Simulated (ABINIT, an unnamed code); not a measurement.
**CsI (Pm-3m): changed settings of a GW run in ABINIT**

A base run on CsI (Pm-3m), then changed inputs.

Program: ABINIT 10.8.3. Level of theory: PBE and many-body steps on it, plane waves. Results are calculated unless marked as measured.

This is a report of a sequence of runs, with most program output left out.

### 1. The starting structure

The structure is cubic, space group Pm-3m (No. 221). Conventional cell: a = 4.567 Å, b = 4.567 Å, c = 4.567 Å, α = 90.00°, β = 90.00°, γ = 90.00°. Nearest to Cs lie 8 I at 3.95 Å. Nearest to I lie 8 Cs at 3.95 Å. Farther neighbours and most contacts between anions are not listed.

The cell and positions come from the Crystallography Open Database and are kept as given unless a step says otherwise. Spin-orbit coupling is left out unless a step names it.

### 2. Screening, 4×4×4 mesh, 194 bands, screening to 212.2 eV

This step: ABINIT 10.8.3; RPA screening on PBE, plane waves, norm-conserving pseudopotentials.

The RPA dielectric matrix is built and inverted for each q.

run.abi

```
acell 3*1.0 Angstrom
rprim 
  4.566700000000 0.000000000000 0.000000000000
  0.000000000000 4.566700000000 0.000000000000
  0.000000000000 0.000000000000 4.566700000000
ntypat 2
znucl 55 53
natom 2
typat 1 2
xred 
  0.000000000000 0.000000000000 0.000000000000
  0.500000000000 0.500000000000 0.500000000000
pp_dirpath "pseudos"
pseudos "Cs.upf, I.upf"
ecut 31
ngkpt 4 4 4
nshiftk 1
shiftk 0 0 0
kptopt 1
chksymbreak 0
istwfk *1
occopt 1
irdwfk 1
optdriver 3
nband 194
ecuteps 7.8
inclvkb 2
awtr 1
symchi 1
indata_prefix "in"
outdata_prefix "out"
tmpdata_prefix "tmp"
```

Started as:

```bash
OMP_NUM_THREADS=1 mpirun -n 4 abinit run.abi > log
```

The job ended after 3.5 min (4 MPI ranks of Intel Xeon 6975P-C (Granite Rapids), shared host; peak memory 2.3 GiB).

This step gave:

| Item | Value |
| --- | --- |
| ε∞ with local fields, on this mesh, along the program's q direction | 3.123 |
| the same without local fields | 3.803 |
| plasma frequency | 15.22 eV |
| plane waves in the screening matrix | 691 |

Local fields lower ε∞ by 18 %.

### 3. Base

The self-energy is evaluated for the states that the input lists, and the levels follow from it, in one-shot runs by the linearised quasiparticle equation.

This step: G0W0 on PBE, plane waves, norm-conserving pseudopotentials.

run.abi, as its differences from that of step 2:

```diff
@@ -23,8 +23,17 @@
 irdwfk 1
-optdriver 3
+optdriver 4
 nband 194
+gwcalctyp 0
+ecutsigx 31
+symsigma 1
+nkptgw 2
+kptgw 
+  0.5000000000 0.5000000000 0.0000000000
+  0.0000000000 0.0000000000 0.0000000000
+bdgw 
+  6 10
+  6 11
 ecuteps 7.8
-inclvkb 2
-awtr 1
-symchi 1
+irdscr 1
+ppmodel 1
 indata_prefix "in"
```

The job ended after 5.1 min (4 MPI ranks; peak memory 3.2 GiB).

Numbers from this step:

| Item | Value |
| --- | --- |
| G0W0 gap on the points computed | 5.66 eV |
| starting gap on the mesh | 3.883 eV |
| k of the valence top | 0.5, 0.5, 0 |
| k of the conduction bottom | 0, 0, 0 |
| Z at the valence top | 0.801 |
| Z at the conduction bottom | 0.844 |
| least direct G0W0 gap on the computed points | 5.758 eV |

The gap on the mesh goes from 3.88 eV to 5.66 eV, a correction of +1.78 eV.

### 4. Exchange cutoff

run.abi, as its differences from that of step 3:

```diff
@@ -26,3 +26,3 @@
 gwcalctyp 0
-ecutsigx 31
+ecutsigx 4.6
 symsigma 1
```

It took 34 s on 4 MPI ranks; peak memory 1.6 GiB.

This step gave:

- G0W0 gap on the points computed: 5.663 eV
- starting gap on the mesh: 3.883 eV
- k of the valence top: 0.5, 0.5, 0
- k of the conduction bottom: 0, 0, 0
- Z at the valence top: 0.801
- Z at the conduction bottom: 0.844
- least direct G0W0 gap on the computed points: 5.758 eV

### 5. A keyword of another program

run.abi, as its differences from that of step 4:

```diff
@@ -26,3 +26,3 @@
 gwcalctyp 0
-ecutsigx 4.6
+ecutsigx 31
 symsigma 1
@@ -38,2 +38,3 @@
 ppmodel 1
+nomega 100
 indata_prefix "in"
```

The job ended after 0.91 s (4 MPI ranks; peak memory 0.06 GiB).

The run stopped with an error after 0.91 s.

The program's words: Found token: `NOMEGA` in the input file. This name is not one of the registered input variable names (see Action: check your input file. Perhaps you mistyped the input variable, or specified "img", although this was not permitted for this input variable.

The fault put into this input: a keyword of another program.

### 6. The runs together

Times are wall times on 4 MPI ranks of Intel Xeon 6975P-C (Granite Rapids), shared host, good to a factor of about two. A run's time includes the screening step that it read.

```csv
run,mesh,bands,screening cutoff (eV),DFT gap (eV),gap on the mesh (eV),direct (eV),ε∞ used,time
base,4×4×4,194,212.2,3.883,5.660,5.758,3.12,8.6 min
exchange cutoff,4×4×4,194,212.2,3.883,5.663,5.758,3.12,4.1 min
```

### 7. Summary of results

```
base            : 5.660 eV
exchange cutoff : 5.663 eV
known limits    : not at the basis limit; no spin-orbit coupling
```

Exchange cutoff: +0.003 eV against base (keys changed: ecutsigx). Bands and cutoff are finite, so the gap is not at the basis limit. The miss can reach some tenths of an eV and take either sign; the mesh is an error of its own. In the G0W0 runs levels were corrected at 2 k points alone, so a gap called «on the mesh» is the least over those, and an edge elsewhere would be missed. The many-body steps are scalar-relativistic: spin-orbit coupling is not in them.

[Paths, hosts, dates, memory and timing lines, banners, echoed tables and standing remarks are left out of the program output.]

[Logs are printed without paths, hosts, clocks, repeated set-up lines and the standing remarks that a program may print on its own settings, such as how far it seeks lower states.]

[Runs of the session that timed out or met a known fault of the program may be left out.]

[Hosts, paths, dates, database ids (printed as entryN), source tags and the programs' standing remarks are cut or masked in the printed files.]

[G0W0 gaps are taken among the corrected bands and points alone; a level outside them can change the order at an edge.]

[Where the unnamed code stands beside ABINIT at settings called matched, ABINIT's density can come from a denser mesh and the files from another edition; pairs whose starting gaps differed by over 0.03 eV were left out, so agreement reads better than it is.]
